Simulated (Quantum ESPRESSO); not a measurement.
**Projected density of states of magnetic GdMg3**

Wanted: the exchange-split electronic structure of GdMg3.

Calculated with Quantum ESPRESSO 7.5; PBE with U = 3.6 eV on Gd f (atomic projectors); plane waves with SSSP 1.3 efficiency PBE potentials, no spin-orbit coupling.

### Step 1. Set-up

It takes space group Fm-3m (No. 225, cubic). The conventional cell has a = 7.310 Å, b = 7.310 Å, c = 7.310 Å, α = 90.00°, β = 90.00°, γ = 90.00°. Gd has 8 Mg at 3.17 Å nearest. Mg has 8 Mg at 3.17 Å nearest. Mg has 4 Mg at 3.17 Å and 4 Gd at 3.17 Å nearest. Farther neighbours are not listed.

The cell comes from the Crystallography Open Database.

### Step 2. Ground-state run

This state came out lowest in a comparison of starts that is told elsewhere.

Contents of pw.in:

```
&CONTROL
  calculation = 'scf'
  prefix = 'pwscf'
  outdir = './tmp'
  pseudo_dir = './pseudo'
  disk_io = 'low'
/
&SYSTEM
  ibrav = 0
  celldm(1) = 8
  nat = 8
  ntyp = 3
  ecutwfc = 50
  ecutrho = 400
  nbnd = 39
  occupations = 'smearing'
  smearing = 'fd'
  degauss = 0.00999582
  nspin = 2
  starting_magnetization(1) = 0.3889
  starting_magnetization(2) = -0.3889
  starting_magnetization(3) = 0
/
&ELECTRONS
  conv_thr = 1.6d-08
  electron_maxstep = 150
  mixing_beta = 0.3
/
ATOMIC_SPECIES
Gd1   157.2500 Gd.paw.z_18.atompaw.wentzcovitch.v1.2.upf
Gd2   157.2500 Gd.paw.z_18.atompaw.wentzcovitch.v1.2.upf
Mg     24.3050 Mg.pbe-n-kjpaw_psl.0.3.0.UPF
CELL_PARAMETERS alat
   0.0000000000000    0.8633686231884    0.8633686231884
   0.8633686231884    0.0000000000000    0.8633686231884
   1.7267372463768    1.7267372463768    0.0000000000000
ATOMIC_POSITIONS crystal
Gd1     0.0000000000    0.0000000000    0.0000000000
Gd2     0.0000000000    0.0000000000    0.5000000000
Mg      0.5000000000    0.5000000000    0.2500000000
Mg      0.5000000000    0.5000000000    0.7500000000
Mg      0.2500000000    0.2500000000    0.1250000000
Mg      0.2500000000    0.2500000000    0.6250000000
Mg      0.7500000000    0.7500000000    0.3750000000
Mg      0.7500000000    0.7500000000    0.8750000000
K_POINTS automatic
6 6 3 0 0 0
HUBBARD {atomic}
U Gd1-4f 3.6000
U Gd2-4f 3.6000
```

The run is started by

```sh
$ OMP_NUM_THREADS=1 mpirun -n 4 pw.x -nk 4 -in pw.in > pw.out
```

The program printed:

```text
Program PWSCF v.7.5 starts

     file Gd.paw.z_18.atompaw.wentzcovitch.v1.2.upf: wavefunction(s)  6S 0P 5D 0D 4F 0F renormalized
     file Gd.paw.z_18.atompaw.wentzcovitch.v1.2.upf: wavefunction(s)  6S 0P 5D 0D 4F 0F renormalized
     file Mg.pbe-n-kjpaw_psl.0.3.0.UPF: wavefunction(s)  3S renormalized
     Message from routine setup:
     using ibrav=0 with symmetry is DISCOURAGED, use correct ibrav instead

     K-points division:     npool     =       4
     Subspace diagonalization in iterative solution of the eigenvalue problem:

     bravais-lattice index     =            0
     lattice parameter (alat)  =       8.0000  a.u.
     unit-cell volume          =    1318.0101 (a.u.)^3
     number of atoms/cell      =            8
     number of atomic types    =            3
     number of electrons       =        48.00
     number of Kohn-Sham states=           39
     kinetic-energy cutoff     =      50.0000  Ry
     charge density cutoff     =     400.0000  Ry
     scf convergence threshold =      1.6E-08
     mixing beta               =       0.3000
     number of iterations used =            8  plain     mixing
     Exchange-correlation= SLA  PW   PBX  PBC
                           (   1   4   3   4   0   0   0)
     Hubbard projectors: atomic
     Hubbard parameters of DFT+U (Dudarev formulation) in eV:
     U(Gd1-4f) =  3.6000
     U(Gd2-4f) =  3.6000

     Internal variables: lda_plus_u =T, lda_plus_u_kind = 0

     Internal variables: orbital_resolved =F, hub_pot_fix =F, apply_U = F

     celldm(1)=   8.000000  celldm(2)=   0.000000  celldm(3)=   0.000000
     celldm(4)=   0.000000  celldm(5)=   0.000000  celldm(6)=   0.000000

     crystal axes: (cart. coord. in units of alat)
               a(1) = (   0.000000   0.863369   0.863369 )
               a(2) = (   0.863369   0.000000   0.863369 )
               a(3) = (   1.726737   1.726737   0.000000 )

     reciprocal axes: (cart. coord. in units 2 pi/alat)
               b(1) = ( -0.579127  0.579127  0.579127 )
               b(2) = (  0.579127 -0.579127  0.579127 )
               b(3) = (  0.289563  0.289563 -0.289563 )

     PseudoPot. # 1 for Gd read from file:
     Gd.paw.z_18.atompaw.wentzcovitch.v1.2.upf
     Pseudo is Projector augmented-wave + core cor, Zval = 18.0

     PseudoPot. # 2 for Gd read from file:
     Gd.paw.z_18.atompaw.wentzcovitch.v1.2.upf
     Pseudo is Projector augmented-wave + core cor, Zval = 18.0

     PseudoPot. # 3 for Mg read from file:
     Mg.pbe-n-kjpaw_psl.0.3.0.UPF
     Pseudo is Projector augmented-wave + core cor, Zval =  2.0

     atomic species   valence    mass     pseudopotential
     Gd1              18.00   157.25000     Gd( 1.00)
     Gd2              18.00   157.25000     Gd( 1.00)
     Mg                2.00    24.30500     Mg( 1.00)

     Starting magnetic structure
     atomic species   magnetization
     Gd1             0.389
     Gd2            -0.389
     Mg              0.000

     12 Sym. Ops., with inversion, found

   Cartesian axes

     site n.     atom                  positions (alat units)
         1        Gd1    tau(   1) = (   0.0000000   0.0000000   0.0000000  )
         2        Gd2    tau(   2) = (   0.8633686   0.8633686   0.0000000  )
         3        Mg     tau(   3) = (   0.8633686   0.8633686   0.8633686  )
         4        Mg     tau(   4) = (   1.7267372   1.7267372   0.8633686  )
         5        Mg     tau(   5) = (   0.4316843   0.4316843   0.4316843  )
         6        Mg     tau(   6) = (   1.2950529   1.2950529   0.4316843  )
         7        Mg     tau(   7) = (   1.2950529   1.2950529   1.2950529  )
         8        Mg     tau(   8) = (   2.1584216   2.1584216   1.2950529  )

     number of k points=    16  Fermi-Dirac smearing, width (Ry)=  0.0100
                       cart. coord. in units 2pi/alat
        k(    1) = (   0.0000000   0.0000000   0.0000000), wk =   0.0092593
        k(    2) = (   0.0965212   0.0965212  -0.0965212), wk =   0.0185185
        k(    3) = (   0.0965212  -0.0965212   0.0965212), wk =   0.0555556
        k(    4) = (   0.1930423   0.0000000  -0.0000000), wk =   0.0555556
        k(    5) = (  -0.0000000  -0.1930423   0.1930423), wk =   0.0555556
        [... 11 further k-points ...]

     Dense  grid:   178157 G-vectors     FFT dimensions: (  64,  64, 125)

     Smooth grid:    62693 G-vectors     FFT dimensions: (  45,  45,  90)

     Generating pointlists ...
     new r_m :   0.3084 (alat units)  2.4674 (a.u.) for type    1
     new r_m :   0.3084 (alat units)  2.4674 (a.u.) for type    2
     new r_m :   0.3084 (alat units)  2.4674 (a.u.) for type    3

     Initial potential from superposition of free atoms

     starting charge      47.9841, renormalised to      48.0000

     STARTING HUBBARD OCCUPATIONS:

     =================== HUBBARD OCCUPATIONS ===================
     ------------------------ ATOM    1 ------------------------
     Tr[ns(  1)] (up, down, total) =   7.00000  0.00000  7.00000
     Atomic magnetic moment for atom   1 =   7.00000
     [... lines left out ...]
     ------------------------ ATOM    2 ------------------------
     Tr[ns(  2)] (up, down, total) =   0.00000  7.00000  7.00000
     Atomic magnetic moment for atom   2 =  -7.00000
     [... lines left out ...]
     Number of occupied Hubbard levels =   14.0000

     Atomic wfc used for Hubbard projectors are NOT orthogonalized

     Starting wfcs are   88 randomized atomic wfcs
     Checking if some PAW data can be deallocated...

     Self-consistent Calculation

     iteration #  1     ecut=    50.00 Ry     beta= 0.30
     Davidson diagonalization with overlap
     ethr =  1.00E-02,  avg # of iterations =  2.3

     =================== HUBBARD OCCUPATIONS ===================
     ------------------------ ATOM    1 ------------------------
     Tr[ns(  1)] (up, down, total) =   7.01034  0.69711  7.70745
     Atomic magnetic moment for atom   1 =   6.31323
     [... lines left out ...]
     ------------------------ ATOM    2 ------------------------
     Tr[ns(  2)] (up, down, total) =   0.17957  7.01011  7.18967
     Atomic magnetic moment for atom   2 =  -6.83054
     [... lines left out ...]
     Number of occupied Hubbard levels =   14.8971

     total energy              =   -1569.28160342 Ry
     estimated scf accuracy    <       0.73205792 Ry

     total magnetization       =    -0.49 Bohr mag/cell
     absolute magnetization    =    15.60 Bohr mag/cell

     iteration #  2     ecut=    50.00 Ry     beta= 0.30
     Davidson diagonalization with overlap
     ethr =  1.53E-03,  avg # of iterations =  5.4

     total energy              =   -1569.51998275 Ry
     estimated scf accuracy    <       0.87274116 Ry

     total magnetization       =    -0.25 Bohr mag/cell
     absolute magnetization    =    15.96 Bohr mag/cell

     [... further iterations left out ...]

     iteration # 25     ecut=    50.00 Ry     beta= 0.30
     Davidson diagonalization with overlap
     ethr =  1.02E-10,  avg # of iterations = 12.0

     total energy              =   -1569.75474392 Ry
     estimated scf accuracy    <       0.00000003 Ry

     total magnetization       =    -0.00 Bohr mag/cell
     absolute magnetization    =    15.64 Bohr mag/cell

     iteration # 26     ecut=    50.00 Ry     beta= 0.30
     Davidson diagonalization with overlap
     ethr =  5.33E-11,  avg # of iterations =  3.6

     Magnetic moment per site  (integrated on atomic sphere of radius R)
     atom   1 (R=0.308)  charge= 15.8497  magn=  7.2786
     atom   2 (R=0.308)  charge= 15.8498  magn= -7.2787
     atom   3 (R=0.308)  charge=  1.0479  magn=  0.0000
     atom   4 (R=0.308)  charge=  1.0479  magn=  0.0000
     atom   5 (R=0.308)  charge=  1.1420  magn=  0.0045
     atom   6 (R=0.308)  charge=  1.1419  magn= -0.0045
     atom   7 (R=0.308)  charge=  1.1419  magn= -0.0045
     atom   8 (R=0.308)  charge=  1.1420  magn=  0.0045

     End of self-consistent calculation

     =================== HUBBARD OCCUPATIONS ===================
     ------------------------ ATOM    1 ------------------------
     Tr[ns(  1)] (up, down, total) =   7.01096  0.01950  7.03046
     Atomic magnetic moment for atom   1 =   6.99146
     [... lines left out ...]
     ------------------------ ATOM    2 ------------------------
     Tr[ns(  2)] (up, down, total) =   0.01950  7.01096  7.03046
     Atomic magnetic moment for atom   2 =  -6.99147
     [... lines left out ...]
     Number of occupied Hubbard levels =   14.0609

     [... lines left out ...]
     the Fermi energy is     6.6775 ev

!    total energy              =   -1569.75474395 Ry
     total all-electron energy =     -3772.079996 Ry
     estimated scf accuracy    <          3.9E-09 Ry
     smearing contrib. (-TS)   =      -0.01631424 Ry
     internal energy E=F+TS    =   -1569.73842971 Ry

     The total energy is F=E-TS. E is the sum of the following terms:
     one-electron contribution =    -321.62821225 Ry
     hartree contribution      =     181.96788988 Ry
     xc contribution           =     -56.87324100 Ry
     ewald contribution        =    -254.23700777 Ry
     Hubbard energy            =       0.00223530 Ry
     one-center paw contrib.   =   -1118.97009386 Ry

     total magnetization       =    -0.00 Bohr mag/cell
     absolute magnetization    =    15.64 Bohr mag/cell

     convergence has been achieved in  26 iterations

=------------------------------------------------------------------------------=
   JOB DONE.
=------------------------------------------------------------------------------=
```

It took 5.3 min on 4 MPI ranks of Intel Xeon 6975P-C (Granite Rapids), shared host; peak memory 2.5 GiB.

Spin moment in the atom's sphere by atom:

| atom | spin moment in the atom's sphere (μB) |
| --- | --- |
| Gd1 | 7.28 |
| Gd2 | -7.28 |
| Mg3 | 0.00 |
| Mg4 | 0.00 |
| Mg5 | 0.00 |
| Mg6 | 0.00 |
| Mg7 | 0.00 |
| Mg8 | 0.00 |

Read from the output:

| Quantity | Value |
| --- | --- |
| smearing term TS | 0.2220 eV |
| magnetization | 0 μB |
| absolute magnetization | 15.64 μB |
| final state | antiferromagnetic |

(Continued in part 2 of 2.)

[Logs and program files are shortened in this print: banners, set-up blocks, solver, clock and traceback lines can be left out without a mark of their own.]

[Logs are printed without paths, hosts, clocks, repeated set-up lines and the standing remarks that a program may print on its own settings, such as how far it seeks lower states.]

[Hosts, paths, dates, database ids (printed as entryN), source tags and the programs' standing remarks are cut or masked in the printed files.]

[Where a cell is said to come from a database of computed structures, the database is the Materials Project.]
